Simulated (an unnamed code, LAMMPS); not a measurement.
# A ladder of settings on aqueous H3O+ and Cl-, 1.7 mol of acid per kg of water at 280 K (208 atoms)

Aim: see how far forces, energy, pressure and gap of aqueous H3O+ and Cl-, 1.7 mol of acid per kg of water at 280 K (208 atoms) move when the settings change, and what each change costs. A setting counts as converged where the r.m.s. difference of forces stays under 1 % of the r.m.s. force.

Program: the unnamed code. Level of theory: Kohn-Sham DFT, PBE+D3(BJ), PAW (set soft_2), plane waves. Results are calculated unless marked as measured.

Most raw output is cut from this account.

**1. The starting structure**

The cell holds 208 atoms: 68 O, 138 H and 2 Cl. Cell: a = 12.799 Å, b = 12.799 Å, c = 12.799 Å, α = 90.0°, β = 90.0°, γ = 90.0°. 66 H2O, 2 H3O+, 2 Cl- placed at random, at 1.03 g/cm³; overlaps pushed apart, then 10 ps at 420 K with Joung-Cheatham ions (J. Phys. Chem. B 112, 9020 (2008)); MMFF94 bonds, angles, torsions, charges and radii (Halgren, J. Comput. Chem. 17, 490 (1996)) in harmonic and 12-6 forms; SPC/E water (Berendsen, Grigera and Straatsma, J. Phys. Chem. 91, 6269 (1987)). Snapshot after 20 ps at 280 K and fixed volume.

Limits known from the start: The network of contacts between molecules at the start is that of the classical potential that made the cell, and needn't be the one that DFT or experiment would give. The density was typed from a rule of thumb and may lie off the real one at this temperature. Only the Γ point is sampled in the main run, in a cell whose shortest periodic width is 13 Å.

**2. How the cell was made**

A classical potential makes the cell, at a small fraction of what the same run would cost in DFT.

This step: classical MD, Joung-Cheatham ions (J. Phys. Chem. B 112, 9020 (2008)); MMFF94 bonds, angles, torsions, charges and radii (Halgren, J. Comput. Chem. 17, 490 (1996)) in harmonic and 12-6 forms; SPC/E water (Berendsen, Grigera and Straatsma, J. Phys. Chem. 91, 6269 (1987)) (LAMMPS 22 Jul 2025 - Update 4).

in.lmp reads:

```
# aqueous H3O+ and Cl-, 1.7 mol of salt per kg of water
units real
atom_style full
boundary p p p
bond_style harmonic
angle_style harmonic
dihedral_style opls
improper_style harmonic
special_bonds lj 0 0 0.5 coul 0 0 0.75
read_data data.lmp
neigh_modify delay 0 every 1 check yes one 4000
comm_modify cutoff 12.0
timestep 0.5
thermo_style custom step time temp pe press density
thermo_modify norm yes
# push overlapping molecules apart
pair_style soft 2.6
pair_coeff * * 0.0
variable a equal ramp(1,60)
fix ad all adapt 1 pair soft a * * v_a
velocity all create 420 785811 mom yes dist gaussian
fix lim all nve/limit 0.03
fix lan all langevin 420 420 50 785812 zero yes
thermo 1000
run 3000 post no
unfix ad
pair_style lj/cut/coul/long 9.0
pair_modify mix arithmetic tail yes
pair_coeff 1 1 0.0763 3.3270   # O
pair_coeff 2 2 0.0100 1.2000   # H
pair_coeff 3 3 0.1553 3.1660   # O
pair_coeff 4 4 0.0000 1.0000   # H
pair_coeff 5 5 0.0128 4.8305   # Cl
kspace_style pppm 1.0e-4
# [... 18 lines left out ...]
compute msd all msd com yes
thermo 5000
fix md all nvt temp 280 280 100
run 20000 post no
print "== T280: mean square displacement over the hold $(c_msd[4]:%.2f) A^2"
unfix md
uncompute msd
write_dump all custom T280.dump id type xs ys zs modify sort id
```

Started as:

```sh
$ lmp -in in.lmp -log none -nocite
```

The input also reads data.lmp (atoms, bonds and types; not printed here).

**3. Plane-wave single point**

The first run fixes the reference, at a cutoff of 420 eV.

input.yaml reads:

```yaml
crystal:
  lattice:
    - [12.79881, 0.0, 0.0]
    - [0.0, 12.79881, 0.0]
    - [0.0, 0.0, 12.79881]
  atoms:
    - { symbol: O, position: [0.64409, 0.58335, 0.67499] }
    - { symbol: H, position: [0.6434, 0.53565, 0.61052] }
    - { symbol: H, position: [0.63902, 0.53843, 0.7355] }
    - { symbol: H, position: [0.71277, 0.62008, 0.68548] }
    - { symbol: O, position: [0.95134, 0.24135, 0.88381] }
    - { symbol: H, position: [0.9184, 0.29493, 0.83852] }
    - { symbol: H, position: [0.94946, 0.26057, 0.96044] }
    - { symbol: H, position: [0.90639, 0.1745, 0.87546] }
    - { symbol: O, position: [0.99211, 0.81821, 0.61632] }
    - { symbol: H, position: [0.91906, 0.7975, 0.59787] }
    - { symbol: H, position: [0.04127, 0.79174, 0.56167] }
    - { symbol: O, position: [0.64199, 0.98449, 0.46808] }
    - { symbol: H, position: [0.57054, 0.95467, 0.45755] }
    - { symbol: H, position: [0.69384, 0.94302, 0.4269] }
    - { symbol: O, position: [0.13836, 0.39688, 0.92176] }
    - { symbol: H, position: [0.11831, 0.41528, 0.995] }
    - { symbol: H, position: [0.18197, 0.45423, 0.89151] }
    - { symbol: O, position: [0.47532, 0.45391, 0.17842] }
    - { symbol: H, position: [0.43913, 0.49758, 0.23216] }
    - { symbol: H, position: [0.4958, 0.38544, 0.20999] }
    - { symbol: O, position: [0.88171, 0.48457, 0.20387] }
    - { symbol: H, position: [0.83317, 0.42405, 0.19457] }
    - { symbol: H, position: [0.84763, 0.54962, 0.1772] }
    - { symbol: O, position: [0.79154, 0.78159, 0.54686] }
    - { symbol: H, position: [0.76491, 0.80124, 0.47608] }
    - { symbol: H, position: [0.74159, 0.80679, 0.60139] }
    - { symbol: O, position: [0.25804, 0.81762, 0.88626] }
    - { symbol: H, position: [0.32279, 0.86052, 0.87782] }
    - { symbol: H, position: [0.27553, 0.74201, 0.87715] }
    - { symbol: O, position: [0.88952, 0.09618, 0.1636] }
    - { symbol: H, position: [0.88589, 0.08196, 0.24035] }
    - { symbol: H, position: [0.8182, 0.11379, 0.13698] }
    [... 170 atom lines left out ...]
    - { symbol: H, position: [0.27445, 0.15714, 0.26665] }
    - { symbol: O, position: [0.61079, 0.08609, 0.27515] }
    - { symbol: H, position: [0.64989, 0.08335, 0.34274] }
    - { symbol: H, position: [0.61468, 0.01644, 0.23996] }
    - { symbol: Cl, position: [0.18118, 0.25767, 0.37439] }
    - { symbol: Cl, position: [0.72151, 0.90712, 0.95716] }
kpoints:
  mp_grid: { grid: [1, 1, 1] }
hamiltonian:
  xc: pbe
  dispersion: d3bj
scf:
  occupations: { method: fixed }
output:
  forces: true
  stress: true
  populations: true
  dos:
    method: { smearing: { sigma: 0.15 } }
    de: 0.1
    projected: { site_lists: { Cl: [Cl], H: [H], O: [O] } }
  eigenvalues: true
  write_density: true
  write_potential: true
  volumetric_format: npy
  elf: true
```

Started as:

```sh
$ dft run input.yaml --threads 4 --pin off --max-ram 15872MiB --backend cpu --events-out ev --progress --plain --runs-dir out
```

Run time: 31 s. Hardware: 4 threads of Intel Xeon 6975P-C (Granite Rapids), shared host; peak memory 3 GiB.

The program notes that the exchange-correlation potential is rough where the density is thin.

Numbers from this run:

| Quantity | Value |
| --- | --- |
| free energy | -42972.1984 eV |
| free energy per atom | -206.5971 eV/atom |
| SCF cycles | 9 |
| pressure | -2.616 GPa |
| r.m.s. force component | 0.5215 eV/Å |
| longest force | 2.328 eV/Å |
| Fermi energy | -2.013 eV |
| gap (highest filled to lowest empty level) | 3.933 eV |
| spilling of the projection | 0.01083 |

The r.m.s. force component of 0.52 eV/Å and the pressure of -2.6 GPa set the scale for the differences below.

**4. K-mesh 2×2×2**

Large cells are often run on few k-points; this run checks whether the reference had enough.

input.yaml, the sections that differ from step 3:

```yaml
kpoints:
  mp_grid: { grid: [2, 2, 2] }
output:
  forces: true
  stress: true
  populations: true
  dos:
    method: { smearing: { sigma: 0.08 } }
    de: 0.1
    projected: { site_lists: { Cl: [Cl], H: [H], O: [O] } }
  eigenvalues: true
# crystal, hamiltonian, scf: as in step 3
```

Wall time 4.4 min (4 threads); peak memory 12 GiB.

The program notes that it cut back its work space to fit the memory limit.

Forces differ from the reference by 0.39 meV/Å r.m.s., 0.074 % of their size, well within a tolerance of 1 %; the energy by -0.23 meV/atom. It took 4.4 min and 9 cycles; the reference's time can't be set against it, since the two runs asked for unlike analyses.

**5. Support functions medium**

The cell is solved in localised support functions. Besides, the program derives a nominal cutoff of 464 eV for this run, against the reference's 420.

This step: Kohn-Sham DFT, PBE+D3(BJ), PAW (set soft_2), localised support functions (medium) (unnamed code).

input.yaml, the sections that differ from step 4:

```yaml
kpoints:
  mp_grid: { grid: [1, 1, 1] }
scf:
  occupations: { method: fixed }
  eigensolver: { kind: { support_functions: { accuracy: medium } } }
  max_iter: 150
output:
  forces: true
  stress: true
  populations: true
  dos:
    method: { smearing: { sigma: 0.15 } }
    de: 0.1
    projected: { site_lists: { Cl: [Cl], H: [H], O: [O] } }
  eigenvalues: true
# crystal, hamiltonian: as in step 4
```

Elapsed: 2.9 min, on 4 threads; peak memory 3.9 GiB; 11 min of CPU time.

The program notes that the band table was not solved further than the SCF left it and it switched symmetry off.

Keys that differ from the reference: support_functions.accuracy = "medium" and scf.max_iter = 150.

Forces differ from the reference by 12 meV/Å r.m.s., 2.4 % of their size, over a tolerance of 1 %; the energy by -5.9 meV/atom and the pressure by -0.078 GPa. It took 2.9 min and 12 cycles; the reference's time can't be set against it, since the two runs asked for unlike analyses.

**6. Cutoff 500 eV**

A higher cutoff tests whether the basis of the reference is converged. It goes from 420 to 500 eV.

This step: Kohn-Sham DFT, PBE+D3(BJ), PAW (set soft_2), plane waves (unnamed code).

input.yaml: that of step 5 with these lines changed.

```diff
@@ -14,4 +14,2 @@
   occupations: { method: fixed }
-  eigensolver: { kind: { support_functions: { accuracy: medium } } }
-  max_iter: 150
 output:
@@ -25 +23,3 @@
   eigenvalues: true
+basis:
+  ecutwfc: "500 eV"
```

Wall time 38 s (4 threads); peak memory 3.7 GiB; 2.3 min of CPU time.

Forces differ from the reference by 5.8 meV/Å r.m.s., 1.1 % of their size, over a tolerance of 1 %; the energy by -3.9 meV/atom and the pressure by -0.034 GPa. This is the tighter run, so the reference isn't converged in this setting (nor is this run shown to be).

**7. Accuracy high**

The program's preset is set to high. The cutoff stays at 420 eV, so this doesn't test the plane-wave basis.

input.yaml: that of step 6 with these lines changed.

```diff
@@ -19,3 +19,3 @@
   dos:
-    method: { smearing: { sigma: 0.15 } }
+    method: { smearing: { sigma: 0.08 } }
     de: 0.1
@@ -23,3 +23,2 @@
   eigenvalues: true
-basis:
-  ecutwfc: "500 eV"
+accuracy: high
```

Wall time 33 s (4 threads); peak memory 3.2 GiB; 2 min of CPU time.

Forces differ from the reference by 0.006 meV/Å r.m.s., 0.0012 % of their size, well within a tolerance of 1 %.

**8. Functional PBE0+D3(BJ)**

PBE0 mixes in a quarter of exact exchange at all ranges. Besides, the parameters of the dispersion term change with the functional.

This step: Kohn-Sham DFT, PBE0+D3(BJ), PAW (set soft_2), plane waves (unnamed code).

input.yaml: that of step 7 with these lines changed.

```diff
@@ -10,3 +10,3 @@
 hamiltonian:
-  xc: pbe
+  xc: pbe0
   dispersion: d3bj
@@ -23,2 +23 @@
   eigenvalues: true
-accuracy: high
```

Run time: 8.9 min. Hardware: 4 threads; peak memory 7.5 GiB.

The program notes that the exchange threshold is loose for the stress and the SCF threshold is loose for the stress.

Forces differ from the reference by 354 meV/Å r.m.s., 68 % of their size; the pressure by -2.2 GPa and the gap by +2.6 eV. It took 8.9 min and 16 cycles; the reference's time can't be set against it, since the two runs asked for unlike analyses.

**9. Support functions high**

The cell is solved in localised support functions. Besides, the program derives a nominal cutoff of 631 eV for this run, against the reference's 420.

This step: Kohn-Sham DFT, PBE+D3(BJ), PAW (set soft_2), localised support functions (high) (unnamed code).

input.yaml: that of step 8 with these lines changed.

```diff
@@ -10,3 +10,3 @@
 hamiltonian:
-  xc: pbe0
+  xc: pbe
   dispersion: d3bj
@@ -14,2 +14,4 @@
   occupations: { method: fixed }
+  eigensolver: { kind: { support_functions: { accuracy: high } } }
+  max_iter: 150
 output:
```

Run time: 11 min. Hardware: 4 threads; peak memory 13 GiB; 43 min of CPU time.

The program notes that no search for missed states was made.

Keys that differ from the reference: support_functions.accuracy = "high" and scf.max_iter = 150.

Forces differ from the reference by 12 meV/Å r.m.s., 2.4 % of their size, over a tolerance of 1 %; the energy by -6.0 meV/atom and the pressure by -0.080 GPa. It took 11 min and 19 cycles; the reference's time can't be set against it, since the two runs asked for unlike analyses.

**10. Cutoff 350 eV**

The basis is cut, and this run measures the price in accuracy. It goes from 420 to 350 eV.

This step: Kohn-Sham DFT, PBE+D3(BJ), PAW (set soft_2), plane waves (unnamed code).

input.yaml, the sections that differ from step 9:

```yaml
scf:
  occupations: { method: fixed }
output:
  forces: true
  stress: true
  populations: true
  dos:
    method: { smearing: { sigma: 0.15 } }
    de: 0.1
    projected: { site_lists: { Cl: [Cl], H: [H], O: [O] } }
  eigenvalues: true
basis:
  ecutwfc: "350 eV"
# crystal, kpoints, hamiltonian: as in step 9
```

It took 24 s on 4 threads; peak memory 2.4 GiB.

The program notes that the cutoff lies under the one recommended for these potentials.

Forces differ from the reference by 9.2 meV/Å r.m.s., 1.8 % of their size, over a tolerance of 1 %; the energy by +36 meV/atom, the pressure by +0.078 GPa and the gap by -0.0096 eV.

**11. Functional HSE06+D3(BJ)**

HSE06 mixes in a quarter of exact exchange at short range, which counters self-interaction, at a higher cost. Besides, the parameters of the dispersion term change with the functional.

This step: Kohn-Sham DFT, HSE06+D3(BJ), PAW (set soft_2), plane waves (unnamed code).

input.yaml: that of step 10 with these lines changed.

```diff
@@ -10,3 +10,3 @@
 hamiltonian:
-  xc: pbe
+  xc: hse06
   dispersion: d3bj
@@ -23,3 +23 @@
   eigenvalues: true
-basis:
-  ecutwfc: "350 eV"
```

The job ended after 8.9 min (4 threads; peak memory 7.5 GiB; 33 min of CPU time).

Forces differ from the reference by 353 meV/Å r.m.s., 68 % of their size; the pressure by -2.1 GPa and the gap by +1.9 eV. It took 8.9 min and 15 cycles; the reference's time can't be set against it, since the two runs asked for unlike analyses.

The run gave:

- free energy: -42960.6594 eV
- free energy per atom: -206.5416 eV/atom
- SCF cycles: 15
- pressure: -4.723 GPa
- r.m.s. force component: 0.7915 eV/Å
- longest force: 2.093 eV/Å
- Fermi energy: -3.459 eV
- gap (highest filled to lowest empty level): 5.804 eV
- spilling of the projection: 0.01085

Length of the force by element and coordination:

```tsv
element	coordination	atoms	mean length of the force (eV/Å)	spread	least	most
Cl	all	2	0.394	0.0382	0.356	0.432
H	all	138	1.43	0.33	0.757	2.09
O	all	68	1.11	0.336	0.253	2.02
O	2	66	1.10	0.331	0.253	2.02
O	3	2	1.57	0.109	1.47	1.68
```

Löwdin charges by element and coordination (they lack the spilled electrons, 0.029 e an atom on average):

```tsv
element	coordination	atoms	mean charge (e)	spread	least	most
Cl	all	2	-0.539	0.026	-0.565	-0.513
H	all	138	0.399	0.0138	0.365	0.448
O	all	68	-0.705	0.0412	-0.754	-0.499
O	2	66	-0.711	0.0218	-0.754	-0.655
O	3	2	-0.503	0.0041	-0.507	-0.499
```

Density of states as counts of states in windows of 1 eV (from the Fermi level), total and the larger projections:

```tsv
from (eV)	to (eV)	total	O p	H s
-10	-9	1.4	1.0	0.4
-9	-8	15.2	10.7	4.2
-8	-7	58.9	40.5	17.1
-7	-6	58.2	40.6	16.6
-6	-5	8.3	6.0	2.0
-5	-4	31.2	24.6	3.2
-4	-3	49.5	40.5	3.7
-3	-2	53.0	46.4	2.1
-2	-1	87.8	78.2	0.5
-1	0	54.7	52.1	0.2
0	1	1.6	1.6	0.0
1	5	0.0	0.0	0.0
```

With fixed occupations the program's Fermi level is the highest filled level; weight inside the gap is the broadening of levels at its edges.

Between -24 and -10 eV lie 140 more states.

The levels nearest the highest filled one (over half full), pooled over k-points and spins:

```tsv
level less the highest filled one (eV)	occupation
-0.413	2
-0.388	2
-0.312	2
-0.196	2
-0.0403	2
0	2
5.80	0
6.82	0
7.04	0
7.20	0
7.24	0
7.34	0
```

**12. The ladder side by side**

Each row is set against the plane-wave reference (Kohn-Sham DFT, PBE+D3(BJ), PAW (set soft_2), plane waves; r.m.s. force component 0.521 eV/Å). Energies are set beside the reference only for runs with its functional, potentials and electron count. The program adds a Pulay correction for the finite basis to its stress, so pressure follows the cutoff otherwise than in a code without one. Times are for 4 threads of Intel Xeon 6975P-C (Granite Rapids), shared host. The reference's time includes ELF and grids, which some other runs skip.

```tsv
run	Δ force, r.m.s. (meV/Å)	share of r.m.s. force (%)	Δ energy (meV/atom)	Δ pressure (GPa)	Δ gap (eV)	cycles	time	host memory (GiB)
reference	-	-	-	-	-	9	31 s	3.0
k-mesh 2×2×2	0.386	0.074	-0.226	5.0e-4	-0.0017	9	4.4 min	12
support functions medium	12.4	2.38	-5.93	-0.078	-1.0e-4	12	2.9 min	3.9
cutoff 500 eV	5.84	1.12	-3.94	-0.0336	0.001	9	38 s	3.7
accuracy high	0.006	0.0012	0	0	0	11	33 s	3.2
functional PBE0+D3(BJ)	354	67.9	-	-2.21	2.65	16	8.9 min	7.5
support functions high	12.3	2.36	-6.01	-0.0801	7.0e-4	19	11 min	13
cutoff 350 eV	9.24	1.77	35.5	0.0784	-0.0096	9	24 s	2.4
functional HSE06+D3(BJ)	353	67.7	-	-2.11	1.87	15	8.9 min	7.5
```

[end of part 1 of 2]

[Logs are printed without paths, hosts, clocks, repeated set-up lines and the standing remarks that a program may print on its own settings, such as how far it seeks lower states.]

[Hosts, paths, dates, database ids (printed as entryN), source tags and the programs' standing remarks are cut or masked in the printed files.]

[The MMFF94 radii named for the starting cell were scaled by 0.96; in molecules described by MMFF94, hydrogen bound to N, O or S took a small fixed 12-6 site in their place.]
